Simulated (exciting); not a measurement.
**Core excitons at the Zn K edge of ZnGa2S4**

Aim: the Zn K absorption edge of ZnGa2S4 with the electron–hole interaction treated explicitly, and what each term of the kernel does.

Calculated with exciting sodium; X-ray absorption, core-level Bethe-Salpeter equation, exchange and statically screened direct term, Tamm-Dancoff, all-electron LAPW+lo LDA.

Report form: the programs' logs are mostly left out.

## 1. Starting point

The structure is tetragonal, space group P-42m (No. 111). Conventional cell: a = 5.195 Å, b = 5.195 Å, c = 5.369 Å, α = 90.00°, β = 90.00°, γ = 90.00°. Nearest to Ga lie 4 S at 2.29 Å. Nearest to Zn lie 4 S at 2.33 Å. Nearest to S lie 2 Ga at 2.29 Å and 1 Zn at 2.33 Å. Farther neighbours and most contacts between anions are not listed.

Coordinates:

```cif
data_structure
_symmetry_space_group_name_H-M 'P-42m'
_symmetry_Int_Tables_number 111
_cell_length_a 5.1945
_cell_length_b 5.1945
_cell_length_c 5.3687
_cell_angle_alpha 90.000
_cell_angle_beta 90.000
_cell_angle_gamma 90.000
_cell_volume 144.86
loop_
_atom_site_label
_atom_site_type_symbol
_atom_site_symmetry_multiplicity
_atom_site_Wyckoff_symbol
_atom_site_fract_x
_atom_site_fract_y
_atom_site_fract_z
_atom_site_occupancy
Ga1 Ga 2 f 0.50000 0.00000 0.50000 1
Zn1 Zn 1 a 0.00000 0.00000 0.00000 1
S1 S 4 n 0.73767 0.26233 0.75524 1
```

Differences between curves are given as r.m.s. difference over r.m.s. height.

## 2. Ground state

The species files are the program's own, with muffin-tin radii set in the input.

Contents of input.xml:

```
<input>
  <title>ZnGa2S4</title>
  <structure speciespath="." autormt="false" epslat="1.0e-5">
    <crystal>
      <basevect>9.8162275548 0.0000000000 0.0000000000</basevect>
      <basevect>0.0000000000 9.8162275548 0.0000000000</basevect>
      <basevect>0.0000000000 0.0000000000 10.1453615696</basevect>
    </crystal>
    <species speciesfile="Ga.xml" rmt="2.240">
      <atom coord="0.5000000000 0.0000000000 0.5000000000"/>
      <atom coord="0.0000000000 0.5000000000 0.5000000000"/>
    </species>
    <species speciesfile="Zn.xml" rmt="2.300">
      <atom coord="0.0000000000 0.0000000000 0.0000000000"/>
    </species>
    <species speciesfile="S.xml" rmt="1.964">
      <atom coord="0.7376746200 0.2623253800 0.7552439300"/>
      <atom coord="0.2623253800 0.7376746200 0.7552439300"/>
      <atom coord="0.2623253800 0.2623253800 0.2447560700"/>
      <atom coord="0.7376746200 0.7376746200 0.2447560700"/>
    </species>
  </structure>
  <groundstate do="fromscratch" xctype="LDA_PW" ngridk="3 3 3" rgkmax="6.5" gmaxvr="14" nempty="8" swidth="0.001" maxscl="100" epsengy="1e-5"/>
</input>
```

The run is started by

```sh
OMP_NUM_THREADS=1 mpirun -n 2 exciting
```

Elapsed: 81 s, on 2 MPI ranks of Arm Neoverse V1, shared host.

The mesh shows a gap of 1.82 eV. Core levels (Dirac, from the valence top):

```csv
atom,level,energy (eV)
Zn,2s1/2,-1151.4
Zn,2p1/2,-1014.7
Zn,2p3/2,-990.9
Zn,3s1/2,-124.2
```

## 3. A richer basis for the empty states

Each species file gets more local orbitals, built from u and its energy derivative at 0.15 Ha and u at 0.9 Ha.

input.xml is that of step 2.

Contents of SPECIES.xml, added lines:

```
<lo l="L">  <!-- L = 0, 1, 2 -->
  <wf matchingOrder="0" trialEnergy="0.1500" searchE="false"/>
  <wf matchingOrder="1" trialEnergy="0.1500" searchE="false"/>
  <wf matchingOrder="0" trialEnergy="0.9000" searchE="false"/>
</lo>
```

The run is started by

```sh
OMP_NUM_THREADS=1 mpirun -n 2 exciting
```

The job ended after 81 s (2 MPI ranks).

Against the first ground state the total energy moves by -10 meV an atom and the gap by 0.00 eV.

## 4. Screening, kernels and BSE for Zn atom 3

The absorber has 4 S at 2.33 Å (tetrahedral, site symmetry -42m).

Edit input.xml of step 3 so:

```diff
@@ -22,3 +22,20 @@
   </structure>
-  <groundstate do="fromscratch" xctype="LDA_PW" ngridk="3 3 3" rgkmax="6.5" gmaxvr="14" nempty="8" swidth="0.001" maxscl="100" epsengy="1e-5"/>
+  <groundstate do="skip" xctype="LDA_PW" ngridk="3 3 3" rgkmax="6.5" gmaxvr="14" nempty="8" swidth="0.001" maxscl="100" epsengy="1e-5"/>
+  <xs xstype="BSE" ngridk="3 3 2" ngridq="3 3 2" vkloff="0.097 0.273 0.493" rgkmax="6.5" nempty="52" gqmax="3" lmaxapwwf="5" lmaxemat="2" broad="0.03050" tevout="true">
+    <energywindow intv="348.758 350.375" points="439"/>
+    <screening screentype="full" nempty="85"/>
+    <BSE xas="true" xasspecies="2" xasatom="1" xasedge="K" bsetype="singlet" nstlxas="1 48"/>
+    <qpointset>
+      <qpoint>0 0 0</qpoint>
+    </qpointset>
+    <plan>
+      <doonly task="xsgeneigvec"/>
+      <doonly task="writepmatxs"/>
+      <doonly task="scrgeneigvec"/>
+      <doonly task="scrwritepmat"/>
+      <doonly task="screen"/>
+      <doonly task="scrcoulint"/>
+      <doonly task="exccoulint"/>
+    </plan>
+  </xs>
 </input>
```

Contents of input.xml for the last start (plan only):

```
  <plan>
    <doonly task="bse"/>
  </plan>
```

The run is started by

```sh
OMP_NUM_THREADS=1 mpirun -n 2 exciting
OMP_NUM_THREADS=2 exciting
```

It took 26 min on 2 MPI ranks.

Wall time by task: xsgeneigvec 13 s, writepmatxs 9.7 s, scrgeneigvec 11 s, scrwritepmat 6.2 s, screen 3.3 min, scrcoulint 4.1 min, exccoulint 18 min, bse 7.1 s.

The Zn K spectrum of Zn atom 3 (energy from the Kohn–Sham onset, core level to the lowest empty state found on the meshes used, 9502.19 eV; the ground-state mesh sets it, and the shifted mesh has its lowest transition 0.95 eV above it; Im ε scaled to the maximum of the singlet run; cut below the end of the band set):

```csv
E (eV),isotropic,ε ⊥ c,ε ∥ c
-6.0,0.02,0.02,0.02
-5.5,0.02,0.03,0.02
-5.0,0.03,0.03,0.03
-4.5,0.03,0.03,0.03
-4.0,0.04,0.04,0.03
-3.5,0.04,0.04,0.04
-3.0,0.05,0.05,0.04
-2.5,0.06,0.06,0.05
-2.0,0.07,0.08,0.06
-1.5,0.09,0.10,0.07
-1.0,0.12,0.13,0.09
-0.5,0.17,0.20,0.12
0.0,0.26,0.31,0.16
0.5,0.39,0.47,0.24
1.0,0.49,0.57,0.34
1.5,0.56,0.59,0.48
2.0,0.61,0.59,0.64
2.5,0.68,0.61,0.82
3.0,0.82,0.67,1.11
3.5,0.96,0.79,1.29
4.0,1.00,0.89,1.21
4.5,0.90,0.86,0.98
5.0,0.74,0.75,0.71
5.5,0.63,0.67,0.55
6.0,0.57,0.62,0.45
6.5,0.55,0.63,0.38
7.0,0.56,0.66,0.35
7.5,0.54,0.63,0.35
8.0,0.51,0.58,0.37
8.5,0.52,0.58,0.42
9.0,0.55,0.58,0.51
9.5,0.55,0.53,0.61
10.0,0.54,0.47,0.68
10.5,0.53,0.46,0.68
11.0,0.54,0.49,0.65
11.5,0.56,0.52,0.62
12.0,0.56,0.54,0.60
12.5,0.57,0.56,0.59
13.0,0.57,0.56,0.58
13.5,0.54,0.55,0.52
14.0,0.51,0.53,0.46
14.5,0.47,0.47,0.47
15.0,0.45,0.42,0.51
15.5,0.45,0.41,0.52
16.0,0.44,0.41,0.50
16.5,0.44,0.42,0.48
17.0,0.46,0.45,0.49
```

Maxima (height): 3.9 eV (1.00), 9.2 eV (0.56) and 12.8 eV (0.57).

The Hamiltonian has 1728 rows. The lowest groups of eigenvalues and the brightest ones, on the scale above (the program counts from the shifted mesh's onset, 0.95 eV higher). Core spinors bring spin-forbidden partners, so dark means forbidden by spin or by symmetry, and the shifted mesh splits states that symmetry would keep together:

```csv
energy (eV),states within 10 meV,relative strength
0.293,2,4.9e-4
0.481,2,0.54
0.507,2,0.057
0.556,4,0.74
0.592,2,0.025
0.656,2,0.0047
3.477,2,0.91
4.036,4,0.97
4.195,2,1.00
4.271,2,0.84
5.280,2,0.59
```

## 5. Independent particles

Edit input.xml of step 4 so:

```diff
@@ -26,3 +26,3 @@
     <screening screentype="full" nempty="85"/>
-    <BSE xas="true" xasspecies="2" xasatom="1" xasedge="K" bsetype="singlet" nstlxas="1 48"/>
+    <BSE xas="true" xasspecies="2" xasatom="1" xasedge="K" bsetype="IP" nstlxas="1 48"/>
     <qpointset>
@@ -31,9 +31,3 @@
     <plan>
-      <doonly task="xsgeneigvec"/>
-      <doonly task="writepmatxs"/>
-      <doonly task="scrgeneigvec"/>
-      <doonly task="scrwritepmat"/>
-      <doonly task="screen"/>
-      <doonly task="scrcoulint"/>
-      <doonly task="exccoulint"/>
+      <doonly task="bse"/>
     </plan>
```

The run is started by

```sh
OMP_NUM_THREADS=2 exciting
```

Run time: 3 s. Hardware: 2 threads.

Maxima (height): 5.4 eV (0.85), 7.8 eV (0.60), 9.9 eV (0.59) and 13.9 eV (0.67). Against the singlet run the r.m.s. difference is 40 %. Moving the earlier curve by +2.0 eV leaves 17 %. The highest maximum lies at 5.4 eV (0.85), against 3.9 eV (1.00).

## 6. Exchange alone

Edit input.xml of step 5 so:

```diff
@@ -26,3 +26,3 @@
     <screening screentype="full" nempty="85"/>
-    <BSE xas="true" xasspecies="2" xasatom="1" xasedge="K" bsetype="IP" nstlxas="1 48"/>
+    <BSE xas="true" xasspecies="2" xasatom="1" xasedge="K" bsetype="RPA" nstlxas="1 48"/>
     <qpointset>
```

The run is started by

```sh
OMP_NUM_THREADS=2 exciting
```

Wall time 7.5 s (2 threads).

Maxima (height): 5.4 eV (0.85), 7.8 eV (0.60), 9.9 eV (0.59) and 13.9 eV (0.67). The spectrum is that of the independent-particle run within 1 %.

## 7. Broadening

Changed against the first singlet run: half width (eV) from 0.83 to 2.49.

Edit input.xml of step 6 so:

```diff
@@ -23,6 +23,6 @@
   <groundstate do="skip" xctype="LDA_PW" ngridk="3 3 3" rgkmax="6.5" gmaxvr="14" nempty="8" swidth="0.001" maxscl="100" epsengy="1e-5"/>
-  <xs xstype="BSE" ngridk="3 3 2" ngridq="3 3 2" vkloff="0.097 0.273 0.493" rgkmax="6.5" nempty="52" gqmax="3" lmaxapwwf="5" lmaxemat="2" broad="0.03050" tevout="true">
+  <xs xstype="BSE" ngridk="3 3 2" ngridq="3 3 2" vkloff="0.097 0.273 0.493" rgkmax="6.5" nempty="52" gqmax="3" lmaxapwwf="5" lmaxemat="2" broad="0.09151" tevout="true">
     <energywindow intv="348.758 350.375" points="439"/>
     <screening screentype="full" nempty="85"/>
-    <BSE xas="true" xasspecies="2" xasatom="1" xasedge="K" bsetype="RPA" nstlxas="1 48"/>
+    <BSE xas="true" xasspecies="2" xasatom="1" xasedge="K" bsetype="singlet" nstlxas="1 48"/>
     <qpointset>
```

The run is started by

```sh
OMP_NUM_THREADS=2 exciting
```

Run time: 9 s. Hardware: 2 threads.

Against the singlet run the r.m.s. difference is 22 %. The highest maximum lies at 4.1 eV (0.62), against 3.9 eV (1.00). Only the width of each line changes; the area stays. A table step wider than the lines misses their tops.

```csv
E (eV),first run,this run
-11.0,0.01,0.03
-10.0,0.01,0.03
-9.0,0.01,0.04
-8.0,0.02,0.05
-7.0,0.02,0.05
-6.0,0.02,0.06
-5.0,0.03,0.08
-4.0,0.04,0.10
-3.0,0.05,0.12
-2.0,0.07,0.16
-1.0,0.12,0.22
0.0,0.26,0.31
1.0,0.49,0.41
2.0,0.61,0.50
3.0,0.82,0.58
4.0,1.00,0.62
5.0,0.74,0.60
6.0,0.57,0.56
7.0,0.56,0.53
8.0,0.51,0.51
9.0,0.55,0.50
10.0,0.54,0.50
11.0,0.54,0.49
12.0,0.56,0.49
13.0,0.57,0.47
14.0,0.51,0.45
15.0,0.45,0.42
16.0,0.44,0.40
17.0,0.46,0.38
```

## 8. Ground state with other settings

In this try the input is made faulty on purpose, to show what that does.

Edit input.xml of step 7 so:

```diff
@@ -22,14 +22,3 @@
   </structure>
-  <groundstate do="skip" xctype="LDA_PW" ngridk="3 3 3" rgkmax="6.5" gmaxvr="14" nempty="8" swidth="0.001" maxscl="100" epsengy="1e-5"/>
-  <xs xstype="BSE" ngridk="3 3 2" ngridq="3 3 2" vkloff="0.097 0.273 0.493" rgkmax="6.5" nempty="52" gqmax="3" lmaxapwwf="5" lmaxemat="2" broad="0.09151" tevout="true">
-    <energywindow intv="348.758 350.375" points="439"/>
-    <screening screentype="full" nempty="85"/>
-    <BSE xas="true" xasspecies="2" xasatom="1" xasedge="K" bsetype="singlet" nstlxas="1 48"/>
-    <qpointset>
-      <qpoint>0 0 0</qpoint>
-    </qpointset>
-    <plan>
-      <doonly task="bse"/>
-    </plan>
-  </xs>
+  <groundstate do="fromscratch" xctype="LDA_PW" ngridk="3 3 3" rgkmax="4.5" gmaxvr="14" nempty="8" swidth="0.001" maxscl="100" epsengy="1e-5"/>
 </input>
```

SPECIES.xml, added lines is that of step 3.

The run is started by

```sh
OMP_NUM_THREADS=1 mpirun -n 2 exciting
```

The job ended after 42 s (2 MPI ranks).

Against the second ground state the total energy moves by 1428 meV an atom and the gap by 0.03 eV.

## 9. Another input

Edit input.xml of step 8 so:

```diff
@@ -22,3 +22,20 @@
   </structure>
-  <groundstate do="fromscratch" xctype="LDA_PW" ngridk="3 3 3" rgkmax="4.5" gmaxvr="14" nempty="8" swidth="0.001" maxscl="100" epsengy="1e-5"/>
+  <groundstate do="skip" xctype="LDA_PW" ngridk="3 3 3" rgkmax="4.5" gmaxvr="14" nempty="8" swidth="0.001" maxscl="100" epsengy="1e-5"/>
+  <xs xstype="BSE" ngridk="3 3 2" ngridq="3 3 2" vkloff="0.097 0.273 0.493" rgkmax="4.5" nempty="52" gqmax="3" lmaxapwwf="5" lmaxemat="2" broad="0.03050" tevout="true">
+    <energywindow intv="348.741 350.358" points="439"/>
+    <screening screentype="full" nempty="85"/>
+    <BSE xas="true" xasspecies="2" xasatom="1" xasedge="K" bsetype="singlet" nstlxas="1 48"/>
+    <qpointset>
+      <qpoint>0 0 0</qpoint>
+    </qpointset>
+    <plan>
+      <doonly task="xsgeneigvec"/>
+      <doonly task="writepmatxs"/>
+      <doonly task="scrgeneigvec"/>
+      <doonly task="scrwritepmat"/>
+      <doonly task="screen"/>
+      <doonly task="scrcoulint"/>
+      <doonly task="exccoulint"/>
+    </plan>
+  </xs>
 </input>
```

Contents of input.xml for the last start (plan only):

```
  <plan>
    <doonly task="bse"/>
  </plan>
```

The run is started by

```sh
OMP_NUM_THREADS=1 mpirun -n 2 exciting
OMP_NUM_THREADS=2 exciting
```

Elapsed: 23 min, on 2 MPI ranks.

The input has a fault: the basis cutoff rgkmax is far too low. The spectrum differs from the singlet run by 7 % r.m.s. The highest maximum lies at 3.7 eV (1.00), against 3.9 eV (1.00). The first bright state moves from 0.48 to 0.09 eV. The lowest bare transition of this run lies at 0.55 eV, against 0.95. A small basis shifts bands and core levels against each other.

```csv
E (eV),first run,this run
-6.0,0.02,0.02
-5.0,0.03,0.03
-4.0,0.04,0.04
-3.0,0.05,0.06
-2.0,0.07,0.08
-1.0,0.12,0.16
0.0,0.26,0.36
1.0,0.49,0.54
2.0,0.61,0.64
3.0,0.82,0.91
4.0,1.00,0.97
5.0,0.74,0.68
6.0,0.57,0.55
7.0,0.56,0.56
8.0,0.51,0.51
9.0,0.55,0.57
10.0,0.54,0.54
11.0,0.54,0.57
12.0,0.56,0.61
13.0,0.57,0.58
14.0,0.51,0.51
15.0,0.45,0.44
16.0,0.44,0.43
17.0,0.46,0.44
```

## 10. From independent particles to the full kernel

```csv
level,curve passes 0.15 (eV),highest maximum (eV),its height
IP,1.2,5.4,0.85
RPA,1.2,5.4,0.85
singlet,-0.6,3.9,1.00
```

```csv
E (eV),IP,RPA,singlet
-5.0,0.02,0.02,0.03
-4.0,0.02,0.02,0.04
-3.0,0.03,0.03,0.05
-2.0,0.03,0.03,0.07
-1.0,0.05,0.05,0.12
0.0,0.07,0.07,0.26
1.0,0.14,0.14,0.49
2.0,0.24,0.24,0.61
3.0,0.32,0.32,0.82
4.0,0.47,0.47,1.00
5.0,0.79,0.79,0.74
6.0,0.77,0.77,0.57
7.0,0.59,0.59,0.56
8.0,0.60,0.60,0.51
9.0,0.55,0.55,0.55
10.0,0.59,0.59,0.54
11.0,0.55,0.55,0.54
12.0,0.59,0.59,0.56
13.0,0.63,0.63,0.57
14.0,0.67,0.67,0.51
15.0,0.60,0.60,0.45
16.0,0.56,0.56,0.44
17.0,0.57,0.57,0.46
```

## 11. Outcome

* absorber and edge: Zn K, atom 3
* surroundings: 4 S at 2.33 Å (tetrahedral, site symmetry -42m)
* first bright state: 0.48 eV from the Kohn–Sham onset, on this mesh
* highest maximum: 3.9 eV
* cost of the BSE run: 26 min on 2 MPI ranks of Arm Neoverse V1, shared host; the last task ran on as many threads

In words: Is a core exciton bound? Undecided on this mesh: the first bright state (over 5 % of the brightest) lies at 0.48 eV from the Kohn–Sham onset and at -0.47 eV from the lowest bare transition of its own mesh; weaker or dark states reach down to 0.29 eV. Changing the half width (eV) from 0.83 to 2.49 alters the spectrum by 22 % r.m.s. Exchange alone changes the independent-particle spectrum by 0.0 % r.m.s. A mesh of 18 points doesn't converge binding energies, and fine structure above the first lines is partly noise of the mesh. Exchange and the short-range direct term aren't converged in the kernel cutoff. The zero comes from the unshifted 3×3×3 ground-state mesh; it is exact only where the band minimum lies on that mesh. The Kohn–Sham onset, 9502 eV, is no photon energy (tabulated edge of the element: 9659 eV): the scale needs a rigid shift. No quasiparticle correction widens the gap or stretches the bands. Vibrations and energy-dependent lifetimes are left out. The structure is a Materials Project entry, computed there, and may be a hypothetical form.

[Logs are printed without paths, hosts, clocks, repeated set-up lines and the standing remarks that a program may print on its own settings, such as how far it seeks lower states.]

[Hosts, paths, dates, database ids (printed as entryN), source tags and the programs' standing remarks are cut or masked in the printed files.]
